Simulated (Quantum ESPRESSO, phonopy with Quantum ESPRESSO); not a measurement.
**SrO (Fm-3m): thermal conductivity from displaced supercells**

Aim: the lattice thermal conductivity of SrO, from forces on displaced supercells.

What experiment has found for this phase:
- thermal conductivity 12 W/m/K near room temperature (given in “Combining the AFLOW GIBBS and Elastic Libraries to efficiently and robustly screen thermo-mechanical properties of solids”, 2017, arXiv:1611.05714)
- thermal conductivity 12 W/m/K near room temperature (given in “Predicting the lattice thermal conductivity of solids by solving the Boltzmann transport equation: AFLOW - AAPL an automated, accurate and efficient framework”, 2017, arXiv:1611.05481)

Program: Quantum ESPRESSO 7.5. Level of theory: DFT LDA, scalar-relativistic, plane waves, GBRV ultrasoft pseudopotentials. Results are calculated unless marked as measured.

Report form: the programs' logs are mostly left out.

The database entry behind the starting cell differs from later determinations by our own check (about 0.5 % short), so it need not match the best structure at ambient conditions.

**1. The structure**

The structure is cubic, space group Fm-3m (No. 225). Conventional cell: a = 5.133 Å, b = 5.133 Å, c = 5.133 Å, α = 90.00°, β = 90.00°, γ = 90.00°. Sr has 6 O at 2.57 Å nearest. O has 6 Sr at 2.57 Å nearest. Farther neighbours and most contacts between anions are not listed.

**2. Probe on a coarse mesh**

A cheap single point shows whether the cell is a metal or an insulator and how far it is from rest; that sets the k-mesh and the occupations of what follows.

probe.in reads:

```
&CONTROL
  calculation = 'scf'
  prefix      = 'x'
  outdir      = './tmp'
  pseudo_dir  = './pseudo'
  tprnfor     = .true.
  tstress     = .true.
  verbosity   = 'high'
/
&SYSTEM
  ibrav       = 0
  nat         = 2
  ntyp        = 2
  ecutwfc     = 45.0
  ecutrho     = 270.0
  occupations = 'smearing'
  smearing    = 'gaussian'
  degauss     = 0.01
/
&ELECTRONS
  conv_thr         = 1.0d-07
  mixing_beta      = 0.7
  electron_maxstep = 100
/
ATOMIC_SPECIES
 Sr     87.6200  Sr.upf
 O      15.9990  O.upf
CELL_PARAMETERS angstrom
     0.000000000    2.566300000    2.566300000
     2.566300000    0.000000000    2.566300000
     2.566300000    2.566300000    0.000000000
ATOMIC_POSITIONS crystal
 Sr     0.500000000   0.500000000   0.500000000
 O      0.000000000   0.000000000   0.000000000
K_POINTS automatic
 6 6 6 0 0 0
```

The run is started by

```
$ OMP_NUM_THREADS=1 mpirun -n 8 pw.x -nk 8 -in probe.in > probe.out
```

Elapsed: 1.8 s, on 8 MPI ranks of Arm Neoverse V2, shared host.

A gap read on the k-mesh alone can miss the band edges.

Numbers from this step:

```
volume per atom   : 16.90 Å³
pressure          : -3.763 GPa
gap on the k-mesh : 3.159 eV
```

The start is under -3.8 GPa at this level and looks like an insulator or semiconductor on this mesh.

**3. Relaxation**

Phonons are second derivatives about a minimum, so cell and atoms are relaxed first, inside the symmetry of the start.

relax.in reads:

```
&CONTROL
  calculation   = 'vc-relax'
  prefix        = 'x'
  outdir        = './tmp'
  pseudo_dir    = './pseudo'
  tprnfor       = .true.
  tstress       = .true.
  forc_conv_thr = 2.0d-05
  etot_conv_thr = 1.0d-07
  nstep         = 40
/
&SYSTEM
  ibrav       = 0
  nat         = 2
  ntyp        = 2
  ecutwfc     = 45.0
  ecutrho     = 270.0
  occupations = 'fixed'
  nbnd        = 10
/
&ELECTRONS
  conv_thr         = 1.0d-11
  mixing_beta      = 0.7
  electron_maxstep = 100
/
&IONS
/
&CELL
  press_conv_thr = 0.1
/
ATOMIC_SPECIES
 Sr     87.6200  Sr.upf
 O      15.9990  O.upf
CELL_PARAMETERS angstrom
     0.000000000    2.566300000    2.566300000
     2.566300000    0.000000000    2.566300000
     2.566300000    2.566300000    0.000000000
ATOMIC_POSITIONS crystal
 Sr     0.500000000   0.500000000   0.500000000
 O      0.000000000   0.000000000   0.000000000
K_POINTS automatic
 8 8 8 0 0 0
```

The run is started by

```
$ OMP_NUM_THREADS=1 mpirun -n 8 pw.x -nk 8 -in relax.in > relax.out
```

Wall time 10 s (8 MPI ranks); 73 s of CPU time.

Relaxation path:

```csv
step,energy less that of the first step (eV),largest force (eV/Å),volume (Å³)
1,0.0000,0.0000,33.80
2,-0.0116,0.0000,33.16
3,-0.0158,0.0000,32.45
4,-0.0159,0.0000,32.50
5,-0.0159,0.0000,32.50
6,-0.0152,0.0000,32.50
```

```csv
"conventional cell, symmetrised",before,after,change
a (Å),5.133,5.066,-1.3 %
b (Å),5.133,5.066,-1.3 %
c (Å),5.133,5.066,-1.3 %
volume (Å³/atom),16.90,16.25,-3.9 %
```

The relaxed structure:

```xyz
2
Lattice="0.0000 2.5328 2.5328 2.5328 0.0000 2.5328 2.5328 2.5328 0.0000" Properties=species:S:1:pos:R:3 pbc="T T T"
Sr    2.5328    2.5328    2.5328
O     0.0000    0.0000    0.0000
```

Numbers from this step:

```
volume per atom   : 16.25 Å³
pressure          : 0.019 GPa
gap on the k-mesh : 3.129 eV
```

After the last step pw.x solved the final cell once more on a basis chosen for it, which moves the energy without moving the atoms.

**4. Ground state at this cell**

A tight ground state at this cell gives the energy of this member; its pressure is the stress at this cutoff, which can carry an offset from the finite basis.

scf.in reads:

```
&CONTROL
  calculation = 'scf'
  prefix      = 'x'
  outdir      = './tmp'
  pseudo_dir  = './pseudo'
  tprnfor     = .true.
  tstress     = .true.
/
&SYSTEM
  ibrav       = 0
  nat         = 2
  ntyp        = 2
  ecutwfc     = 45.0
  ecutrho     = 270.0
  occupations = 'fixed'
  nbnd        = 10
/
&ELECTRONS
  conv_thr         = 1.0d-12
  mixing_beta      = 0.7
  electron_maxstep = 100
/
ATOMIC_SPECIES
 Sr     87.6200  Sr.upf
 O      15.9990  O.upf
CELL_PARAMETERS angstrom
     0.000000000    2.533000000    2.533000000
     2.533000000    0.000000000    2.533000000
     2.533000000    2.533000000    0.000000000
ATOMIC_POSITIONS crystal
 Sr     0.500000000   0.500000000   0.500000000
 O      0.000000000   0.000000000   0.000000000
K_POINTS automatic
 8 8 8 0 0 0
```

The run is started by

```
$ OMP_NUM_THREADS=1 mpirun -n 8 pw.x -nk 8 -in scf.in > scf.out
```

Wall time 3.9 s (8 MPI ranks).

Numbers from this step:

```
pressure : -0.007000 GPa
```

On a basis chosen for the relaxed cell the pressure is -0.0070 GPa, small enough for phonons.

**5. Zone-centre response**

In a polar crystal the Born charges and ε∞ give the long-range dipole term that a finite supercell misses. They are those of this k-mesh and were not tested on a denser one; where the gap is small they converge slowly, and the LO modes with them.

ph.in reads:

```
phonons
&INPUTPH
  prefix = 'x'
  outdir = './tmp'
  fildyn = 'x.dyn'
  tr2_ph = 1.0d-18
  epsil  = .true.
/
0.000000000 0.000000000 0.000000000
```

scf.in is that of step 4.

The run is started by

```
$ OMP_NUM_THREADS=1 mpirun -n 8 ph.x -nk 8 -in ph.in > ph.out
```

Wall time 31 s (8 MPI ranks); 3.6 min of CPU time.

This step gave:

```yaml
gamma_frequencies: -6.05, -6.05, -6.05, 217.3, 217.3, 217.3 cm⁻¹ (negative: imaginary)
gamma_symmetry: T_1u G_15 G_4- I, T_1u G_15 G_4- I, T_1u G_15 G_4- I, T_1u G_15 G_4- I, T_1u G_15 G_4- I, T_1u G_15 G_4- I
```

ε∞:

```
3.87 0.00 0.00
0.00 3.87 0.00
0.00 0.00 3.87
```

Born charge (rows field, columns displacement), before the sum rule (e), principal values of the symmetric part by kind of site:

```csv
atom,atoms with these values,low,middle,high,mean
Sr1,1,2.47,2.47,2.47,2.47
O2,1,-2.48,-2.48,-2.48,-2.48
```

In full for O2:

```
-2.48  0.00  0.00
 0.00 -2.48  0.00
 0.00  0.00 -2.48
```

The Born charges sum to zero within 0.0025 e; the rest is removed before use. Acoustic frequencies in this log differ from zero by the error of the sum rule, which ph.x does not impose.

**6. A displaced supercell**

One atom (for the harmonic constants) or a pair of atoms (for the cubic ones) is moved by a few hundredths of an ångström; the forces on all atoms give a column of force constants. The threshold is tight because the forces are small.

System of this step: SrO. The cell holds 54 atoms: 27 Sr and 27 O. Its edges and angles: a = 10.747 Å, b = 10.747 Å, c = 10.747 Å, α = 60.0°, β = 60.0°, γ = 60.0°. It derives from SrO, repeated 3×3×3.

disp-00001.in reads:

```
&CONTROL
  calculation = 'scf'
  prefix      = 'x'
  outdir      = './tmp'
  pseudo_dir  = './pseudo'
  tprnfor     = .true.
  disk_io     = 'none'
/
&SYSTEM
  ibrav       = 0
  nat         = 54
  ntyp        = 2
  ecutwfc     = 45.0
  ecutrho     = 270.0
  occupations = 'fixed'
  nbnd        = 218
/
&ELECTRONS
  conv_thr         = 1.0d-11
  mixing_beta      = 0.7
  electron_maxstep = 100
/
ATOMIC_SPECIES
 Sr     87.6200  Sr.upf
 O      15.9990  O.upf
CELL_PARAMETERS angstrom
     0.000000000    7.599000000    7.599000000
     7.599000000    0.000000000    7.599000000
     7.599000000    7.599000000    0.000000000
ATOMIC_POSITIONS crystal
 Sr     0.168527719   0.166666667   0.166666667
 Sr     0.500000000   0.166666667   0.166666667
 Sr     0.833333333   0.166666667   0.166666667
 Sr     0.166666667   0.500000000   0.166666667
 Sr     0.500000000   0.500000000   0.166666667
 Sr     0.833333333   0.500000000   0.166666667
 Sr     0.166666667   0.833333333   0.166666667
 Sr     0.500000000   0.833333333   0.166666667
[... 42 atom lines left out ...]
 O      0.666666667   0.333333333   0.666666667
 O      0.000000000   0.666666667   0.666666667
 O      0.333333333   0.666666667   0.666666667
 O      0.666666667   0.666666667   0.666666667
K_POINTS automatic
 2 2 2 0 0 0
```

The run is started by

```
$ OMP_NUM_THREADS=1 mpirun -n 4 pw.x -nk 4 -in disp-00001.in > disp-00001.out
```

The job ended after 27 min (4 MPI ranks).

This step gave:

- gap on the k-mesh: 3.128 eV

At this level the gap is 3.13 eV on the k-mesh of the self-consistent run, which can miss the band edges.

**7. Harmonic phonons by phonopy**

This step: DFT LDA, scalar-relativistic, plane waves, GBRV ultrasoft pseudopotentials (phonopy with Quantum ESPRESSO 4.10.0 / 7.5).

Elapsed: 29 min, on 8 threads; 3.7 h of CPU time.

Numbers from this step:

```yaml
point_group: m-3m
highest_frequency: 473.4 cm⁻¹
debye_temperature_from_the_second_moment: 461 K
lowest_frequency_on_the_path: 0 cm⁻¹
zero_point_energy: 0.08443 eV/cell
gamma_frequencies: 0, 0, 0, 217.3, 217.3, 217.3 cm⁻¹ (negative: imaginary)
```

Phonopy, LO-TO term from ph.x's tensors. Phonon branches along the path, in cm⁻¹:

```csv
point,branch 1,branch 2,branch 3,branch 4,branch 5,branch 6
Γ,0,0,0,217,217,473
halfway,89,89,164,238,238,426
X,127,127,198,246,246,295
halfway,128,143,194,253,272,295
U,127,172,184,267,294,328
jump to K,127,172,184,267,294,328
halfway,95,107,173,253,262,443
Γ,0,0,0,217,217,473
halfway,84,84,155,251,251,457
L,112,112,235,294,294,443
halfway,123,145,211,282,292,392
W,151,171,171,285,285,323
halfway,141,143,191,262,287,295
X,127,127,198,246,246,295
```

Phonopy on the run's constants, 19x19x19 mesh, Gaussian sigma 3.6 cm⁻¹. Modes against wavenumber; read off at these points; values in 1/cm⁻¹/cell:

```csv
wavenumber (cm⁻¹),O,Sr
-10.0,0,0
0.0,1.0e-5,3.9e-5
10.0,2.8e-6,1.8e-5
20.0,6.4e-5,3.7e-4
30.0,9.4e-5,5.8e-4
40.0,1.8e-4,0.00111
50.0,2.8e-4,0.00198
60.0,3.5e-4,0.00265
70.0,4.6e-4,0.00409
80.0,5.6e-4,0.00638
90.0,7.0e-4,0.0101
100.0,6.5e-4,0.0147
110.0,7.5e-4,0.0285
120.0,8.9e-4,0.0406
130.0,8.2e-4,0.0354
140.0,5.2e-4,0.0221
150.0,3.6e-4,0.0165
160.0,3.8e-4,0.0144
170.0,3.6e-4,0.00971
180.0,4.5e-4,0.0102
190.0,8.0e-4,0.0291
193.9,8.7e-4,0.0341
200.0,5.2e-4,0.0222
210.0,2.3e-4,0.0103
220.0,0.00206,0.00661
230.0,0.00582,0.00364
240.0,0.0115,0.00127
250.0,0.0222,0.00140
260.0,0.0271,0.00103
270.0,0.0354,6.4e-4
280.0,0.0504,3.0e-4
290.0,0.0398,1.1e-4
300.0,0.00498,3.7e-5
310.0,0.00285,4.0e-5
320.0,0.00304,4.0e-5
330.0,0.00409,4.0e-5
340.0,0.00479,6.0e-5
350.0,0.00501,6.0e-5
360.0,0.00493,6.9e-5
370.0,0.00566,9.6e-5
380.0,0.00557,1.0e-4
390.0,0.00642,1.5e-4
400.0,0.00647,1.6e-4
410.0,0.00725,2.5e-4
420.0,0.00795,3.1e-4
430.0,0.00786,3.7e-4
436.0,0.00901,4.9e-4
440.0,0.00853,5.2e-4
450.0,0.00626,6.4e-4
460.0,0.00409,5.7e-4
470.0,0.00180,3.0e-4
480.0,4.8e-5,5.6e-6
490.0,0,0
```

Harmonic. Thermo, by row:

```csv
T (K),F_vib (meV/atom),S (J/mol-atom/K),C_V (J/mol-atom/K)
0,42.22,0,0
50,42,1.657,4.268
100,39.79,7.121,12.03
150,34.56,13.02,16.95
200,26.41,18.31,19.71
250,15.7,22.9,21.32
300,2.78,26.88,22.31
350,-12.07,30.37,22.95
400,-28.63,33.47,23.39
450,-46.7,36.24,23.7
500,-66.15,38.75,23.92
550,-86.83,41.04,24.09
600,-108.7,43.14,24.23
650,-131.5,45.08,24.33
700,-155.3,46.89,24.41
750,-180.1,48.58,24.48
800,-205.7,50.16,24.53
850,-232.1,51.65,24.58
900,-259.2,53.05,24.62
950,-287,54.38,24.65
1000,-315.5,55.65,24.68
```

No LO-TO term. Modes at Γ, with each element's share of the kinetic energy:

```csv
mode,frequency (cm⁻¹),symmetry,Sr %,O %
1,0.0,T1u,85,15
2,0.0,T1u,85,15
3,0.0,T1u,85,15
4,217.3,T1u,15,85
5,217.3,T1u,15,85
6,217.3,T1u,15,85
```

Displacements in mode 6 (217.3 cm⁻¹), the largest set to 1:
```
Sr1  0.00  0.05 -0.18
O2   0.00 -0.28  1.00
```

No mode is imaginary beyond numerical noise along the path.

The time given is that of the 2 pw.x runs on displaced cells behind this step.

**8. Summary of results**

| Property | Result |
| --- | --- |
| κ at 300 K | not obtained |

What this shows: The third-order batch did not finish on sound settings.

[Logs are printed without paths, hosts, clocks, repeated set-up lines and the standing remarks that a program may print on its own settings, such as how far it seeks lower states.]

[Hosts, paths, dates, database ids (printed as entryN), source tags and the programs' standing remarks are cut or masked in the printed files.]

[A step with changed settings may run another functional than the one named; its input shows which.]

[Of the runs on displaced cells, only some may be shown.]
